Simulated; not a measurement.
# TiO2 (Pbcn): H_i (bond centre, by O), q = +1, part 2 of 2

One charge state (+1) of a hydrogen interstitial in TiO2 (Pbcn), run in a cell of 96 host atoms with 1 H put in.

Plane-wave PAW DFT, r2SCAN; relaxation and single points of a defect supercell at fixed charge in a uniform background.

So far: Starting point; Relaxing the atoms, r2SCAN.

## 3. Levels and charges at this geometry

Level of this step: plane-wave PAW DFT, r2SCAN; single point of a charged defect supercell on the structure relaxed with r2SCAN; PAW set soft_1.

Defect states can disperse in a cell of this size, so the energy is taken again at a 2×2×2 shifted mesh, on the relaxed structure. This run also reports how far each state near the gap is spread.

The sampling is now a 2×2×2 shifted mesh.

The input, qp1.point/input.yaml:

```yaml
crystal:
  checkpoint: "../qp1.relax.run"
  host: checkpoint
total_charge: 1
basis:
  ecutwfc: 500
  xc_grid: 2
hamiltonian:
  xc: r2scan
  pseudopotentials: { kind: paw, paw: { folder: soft_1 } }
kpoints:
  mp_grid: { grid: [2, 2, 2], shift: [0.5, 0.5, 0.5] }
scf:
  occupations: { method: fermi_dirac, width: 0.01 }
  max_iter: 80
output:
  forces: true
  eigenvalues: true
  charged_corrections:
    epsilon: [8.12, 6.56, 7.66]
    static_epsilon: [96.87, 32.6, 88.33]
    defect_position: [0.317863, 0.611321, 0.582838]
  eigenstates: { localisation: true }
  populations: true
  band_densities: [{ bands: [v1, v1] }, { bands: [c1, c1] }]
  write_density: true
  write_potential: true
  volumetric_format: npy
checkpoint:
  read: "../qp1.relax.run"
  write: "../qp1.point.run"
  compress: false
  write_wavefunctions: false
  write_every: 100000
```

Command:

```
> dft run input.yaml --threads 4 --pin off --max-ram 15073MiB --backend cpu --events-out ev --progress --plain --runs-dir out
```

Numbers of over 12 decimals in the logs are rounded to 6 here.

The program printed:

```text
[...]
crystal.checkpoint: the structure is that of <dir>, a `relax` run, at its step 13: its result, under r2scan at a charge of 1 e; 97 atoms read, 0 with a starting moment; crystal.structure_sha256 for this input is
[...]
Crystal: 97 atoms, lattice volume = 981.528 Å³
Basis set: ecut = 500 eV, 24899 PW (Γ), exchange–correlation on 144×162×144 points (8 copies of the dense FFT grid, shifted against one another)
Bands: 481, of which v1, the nominal top of the filled ones, is band 384 counted from 1 (383 counted from 0)
Symmetry: 1 space group operations
[...]
k-points: 4 of 8 (time reversal used)
[...]
Stability of the state it starts from, as read at its close in the unpolarized treatment: not read negative (Ritz values of 1 − χ₀K, real part plus size of imaginary part, from 1.1 to 1.5, by its mixing steps under no symmetry)
[...]
SCF iter   6: F=-116708.572548 eV  HF=-116708.572548 eV  |F-HF|=4.42e-9  |Δ(HF+E_count)|=   5.58e-8  Δρ=1.41e-6  dr2=1.83e-8  dr2_τ=1.48e-9  ethr=1.30e-11  ⟨swp⟩=6.0  Hψ=11029  notcnv=0
SCF 1 converged in 6 iterations: F = -116708.572548 eV  dr2 = 1.83e-8
[...]
SCF converged after 6 iterations
Free energy (F): -116708.572548 eV
[...]
Internal energy: -116708.572548 eV  (E = F + TS)
E sigma→0 (E₀):  -116708.572548 eV
Fermi energy:    10.098535 eV
[...]
--- Forces (eV/Å), atoms counted from 1 ---
  atom   1  Ti    -0.00604873    -0.01907418    -0.00809007
  atom   2  Ti     0.00500165    -0.00749307    -0.00313823
  [... 16 atoms left out ...]
  atom  19  O     -0.00030952     0.00771875     0.00549477
  [... 16 atoms left out ...]
  atom  36  O      0.00423468    -0.00787640    -0.00414648
  [... 2 atoms left out ...]
  atom  39  Ti     0.00263195     0.00950145     0.00245486
  [... 1 atom left out ...]
  atom  41  O     -0.00704917     0.01044062     0.00095554
  [... 3 atoms left out ...]
  atom  45  O      0.00182449    -0.01100757    -0.00468122
  atom  46  O     -0.00190934    -0.00439996     0.00134040
  atom  47  O     -0.00417701    -0.00622234    -0.00250523
  [... 14 atoms left out ...]
  atom  62  Ti     0.00439354    -0.01255603    -0.00228222
  [... 13 atoms left out ...]
  atom  76  Ti    -0.00481415     0.01857187     0.00493567
  [... 20 atoms left out ...]
  atom  97  H     -0.00014117     0.00126089     0.00027396
  max |Σ_I F_I| component: 5.31e-3 eV/Å
[...]
F Makov-Payne    = n/a  (the rows are of the electrons' constant alone; dft place-levels tells what screens the charge)
[...]
--- Band table (eV) ---
[...]
[... further k-points left out ...]
--- Löwdin populations: 97 sites ---
  site symbol       q [e]
     0     Ti     10.4982
     1     Ti     10.4970
  [... 16 atoms left out ...]
    18      O      6.7024
  [... 16 atoms left out ...]
    35      O      6.6978
  [... 2 atoms left out ...]
    38     Ti     10.5028
  [... 1 atom left out ...]
    40      O      6.7093
  [... 3 atoms left out ...]
    44      O      6.7223
    45      O      6.6907
    46      O      6.7286
  [... 14 atoms left out ...]
    61     Ti     10.5031
  [... 13 atoms left out ...]
    75     Ti     10.5002
  [... 20 atoms left out ...]
    96      H      0.6286
  spilling = 0.003233 (of n_electrons = 768.000000)
--- Band densities, each state counted as filled ---
  window                                       electrons  max residual (eV)  cut levels
  bands: [v1, v1]                               2.000000             2.5e-9           0
  bands: [c1, c1]                               2.000000             1.8e-5           0
```

The job ended after 4.2 min (4 threads of Arm Neoverse V2, shared host; peak memory 9.4 GiB; 17 min of CPU time).

Under r2SCAN at a 2×2×2 shifted mesh the largest force component on this structure is 0.02 eV/Å.

States next to the filling edge at the first k-point, on the run's own zero (eigenstates.tsv). The participation number counts the atoms that a state is spread over, of 97; bands count from 0.

```tsv
spin	band	energy (eV)	occupation	participation	largest share on	share
both	378	8.338	2.00	51.7	O29	0.05
both	379	8.353	2.00	46.5	O42	0.05
both	380	8.372	2.00	47.5	O96	0.06
both	381	8.386	2.00	43.6	O23	0.06
both	382	8.397	2.00	46.8	O59	0.05
both	383	8.476	2.00	62.4	O19	0.03
both	384	11.721	0.00	29.1	Ti39	0.09
both	385	11.741	0.00	31.3	Ti75	0.07
both	386	11.762	0.00	34.4	Ti52	0.06
both	387	11.779	0.00	35.9	Ti13	0.05
both	388	11.799	0.00	36.8	Ti28	0.06
```

Under r2SCAN at the first k-point of a 2×2×2 shifted mesh, the highest filled state is spread over 62 of 97 atoms, and the lowest empty one, 3.25 eV above it, is spread over 29 of 97 atoms.

Valence electrons by atom (Löwdin), nearest atoms first, with the excess over far atoms of the same element, which can also hold differences between inequivalent host sites (the log counts sites from 0):

```tsv
atom	distance from the centre (Å)	electrons	excess
O47	0.88	6.729	0.027
Ti39	1.17	10.503	0.006
H97	1.37	0.629	-
O45	2.25	6.722	0.021
O36	2.25	6.698	-0.003
O41	2.28	6.709	0.008
O46	2.34	6.691	-0.010
Ti76	2.77	10.500	0.004
```

Smooth density of the highest filled band in the ab plane at fractional z = 0.583, through the centre, with atoms of Ti and O and H within 0.45 Å of it.

Ten steps, logarithmic in the rise over the least value, from '_' (0.00 × 1e-2 Å⁻³) to '@' (1.83 × 1e-2 Å⁻³), each cell a mean:
```
..____..::....::----::......__........::--==--::..
::..__....____..::::..::--::........____........::
::..________::++****--..----......____--++++==::..
::__________==##@@%%--::--::__....__..++%%@@**::::
::__________--##%%####++--..____..__..++%%%%****==
::..________..::==####++--....________::--==****==
..........::....::====--........____..::..::----::
________..::::..__....__________....--==::....____
________..::......::--::__________..::::..::----..
________________..====::__________________--****--
______________..==##**--______________..--++++==::
______......__..--++++--..____........::==**++::..
::__..::::..______..::....__..::--::......::::::::
--::..::::..____......::--::..::::::..__..::::::--
--........____--++++--::--::........__::++**++--::
::..__....__::**%%##--::::..________..++%%@@**::::
::..________::++##****++--..________..==##%%##**==
::......____..::--****==::......____..::--**##**==
..::::..__..::..::::::::..::::::..__....::--==--::
__..::....::==--::::::..__..::::....----::::::..__
____......::--::--++**++::__........--::::==++++--
::__....__..::::--%%@@%%==......____::::::++@@@@**
::________..--++**##%%##==__________::--++**%%%%++
______......--++****--::..______......--**##**::::
```
Columns run along a (9.1 Å), rows up along b (11.0 Å). Atoms in or near the plane, at fractional coordinates: Ti at (0.00, 0.41), Ti at (0.25, 0.16), O at (0.36, 0.31), O at (0.38, 0.06), Ti at (0.99, 0.92), O at (0.36, 0.81), O at (0.39, 0.57), Ti at (0.50, 0.41), Ti at (0.75, 0.16), O at (0.86, 0.31), O at (0.88, 0.06), Ti at (0.50, 0.91), Ti at (0.75, 0.66), O at (0.86, 0.81) and more.

Smooth density of the lowest empty band in the ab plane at fractional z = 0.583, through the centre, with atoms of Ti and O and H within 0.45 Å of it.

Ten steps, logarithmic in the rise over the least value, from '_' (0.00 × 1e-2 Å⁻³) to '@' (8.57 × 1e-2 Å⁻³), each cell a mean:
```
**--..________________::++==::..____________::--++
##++--..__________..::++##++--::__________..==##%%
%%**==..__________..::--****==::..________..--++##
**++--..__________....::====--::..________..::--++
----::......____................__________..::..::
....::--====..__________________..::::......______
__..--**####++::..__________..::--++****::::..____
__..==**%%@@@@**....________::--**##%%@@++--::..__
__..--++**%%@@++....________::==**%%%%%%==::::..__
____..::--====..______________::==++==--....::..__
________....____________________........____....__
....__________________......____________________..
==--..________________..----::______________....::
++==::______________..==**++::..____________..--++
++==::..____________..==**++--..______________::==
::....______________..::==++--..__________..__..--
________________....__..::::..____________....__..
__________....__....________________..____________
________::==++::..______________..::==--..________
______..::++**==::..____________..--++==::..______
______..--==++==::..____________..--==++--::..____
________..::::......____________..::--::::....____
__________________..________________..____....____
::..____________________....____________________..
```
Columns run along a (9.1 Å), rows up along b (11.0 Å). Atoms in or near the plane, at fractional coordinates: Ti at (0.00, 0.41), Ti at (0.25, 0.16), O at (0.36, 0.31), O at (0.38, 0.06), Ti at (0.99, 0.92), O at (0.36, 0.81), O at (0.39, 0.57), Ti at (0.50, 0.41), Ti at (0.75, 0.16), O at (0.86, 0.31), O at (0.88, 0.06), Ti at (0.50, 0.91), Ti at (0.75, 0.66), O at (0.86, 0.81) and more.

Electrostatic potential energy in the ab plane at fractional z = 0.583, through the centre, with atoms of Ti and O and H within 0.45 Å of it. With pseudopotentials it is smooth inside the atoms' cores, unlike the true potential.

Ten even steps from '0' (-30 eV) to '9' (15 eV), each cell a mean:
```
2479999998742368999999852
0158999998510037999999620
0268999998510037999998730
4689999853554578999974465
8899999731488899999951278
9999877866899999988875699
9997412479999999853257999
9986200268999998620016899
9997311477755898720026899
9998766762114899864465469
9999999961148999988873148
8899999997688889999997578
2479999999853468999999863
0158999998620037999999730
0158999998610037999999730
3589999953553368999974464
8899999831488889999951268
9999888866899999988875699
9998632478999999853358999
9998400048999998620026999
9998400158999998620026899
9998754554489999864465469
9999988852279999988873148
7899999986677889999997567
```
Columns run along a (9.1 Å; values clipped at the 3rd and 97th percentile), rows up along b (11.0 Å). Atoms in or near the plane, at fractional coordinates: Ti at (0.00, 0.41), Ti at (0.25, 0.16), O at (0.36, 0.31), O at (0.38, 0.06), Ti at (0.99, 0.92), O at (0.36, 0.81), O at (0.39, 0.57), Ti at (0.50, 0.41), Ti at (0.75, 0.16), O at (0.86, 0.31), O at (0.88, 0.06), Ti at (0.50, 0.91), Ti at (0.75, 0.66), O at (0.86, 0.81) and more.

From the caveats of place-levels on the r2SCAN run of this state at a 2×2×2 shifted mesh, each cut to its opening words:

- charge +1: it parts from the run at its places by a charge that spreads by about 4.1 Å along one vector (1.6 Å or more is wide), by its potential at epsilon [8.12, 6.56, [...]
- charge +1: its displacements don't fall off away from the defect: farther atoms stand 0.019 Å off the host's places

## 4. Results

* charge: +1
* total moment: none, the run has no spin polarisation
* energy gained in the first finished relaxation of this state as set up: 17.13 eV, from the start as set up
* largest displacement from the places given at the start: 1.37 Å
* neighbours of H97: O 0.98, O 1.77, O 2.21, O 2.28, Ti 2.31, Ti 2.33, Ti 2.37 Å
* highest filled state at the first k-point: spread over 62 of 97 atoms
* lowest empty state at the first k-point: 3.25 eV above it, spread over 29 of 97 atoms

At charge +1 the cell relaxes by 17.13 eV from its start (a figure that depends in part on that start) in its first finished relaxation; after the last one (r2SCAN) atoms stand up to 1.37 Å from the places given at the start; at the first k-point the highest filled state is spread over 62 of 97 atoms and the lowest empty one lies 3.25 eV above it. place-levels (r2SCAN) holds charge +1 at 0 μB, and puts (+1/0) at 3.07 eV (no change of the lowest state) above the valence top, with a gap of 3.05 eV. The energy fell by 17.127 eV from the randomly displaced start; against the sites as typed, H97 ends farthest off, by 1.37 Å, once the mean shift is taken out. H97 ends 1.37 Å from where it was put, so the defect's name tells the start alone. Against a neutral run at the same places, place-levels reads the difference in charge as wide (4.08 Å where it is widest against the cell, wide from 1.57 Å); the carrier so read can be that of either run. Keep in mind: r2SCAN makes the gap too small and tends to spread out bound carriers.

[Logs are printed without paths, hosts, clocks, repeated set-up lines and the standing remarks that a program may print on its own settings, such as how far it seeks lower states.]

[Hosts, paths, dates, database ids (printed as entryN), source tags and the programs' standing remarks are cut or masked in the printed files.]

[A defect's name tells the site on which it was built; relaxed atoms can leave that site.]

[For some hosts the program warned that the k-mesh of the response run may be too coarse for force constants and the static dielectric constant; such warnings are not shown here.]
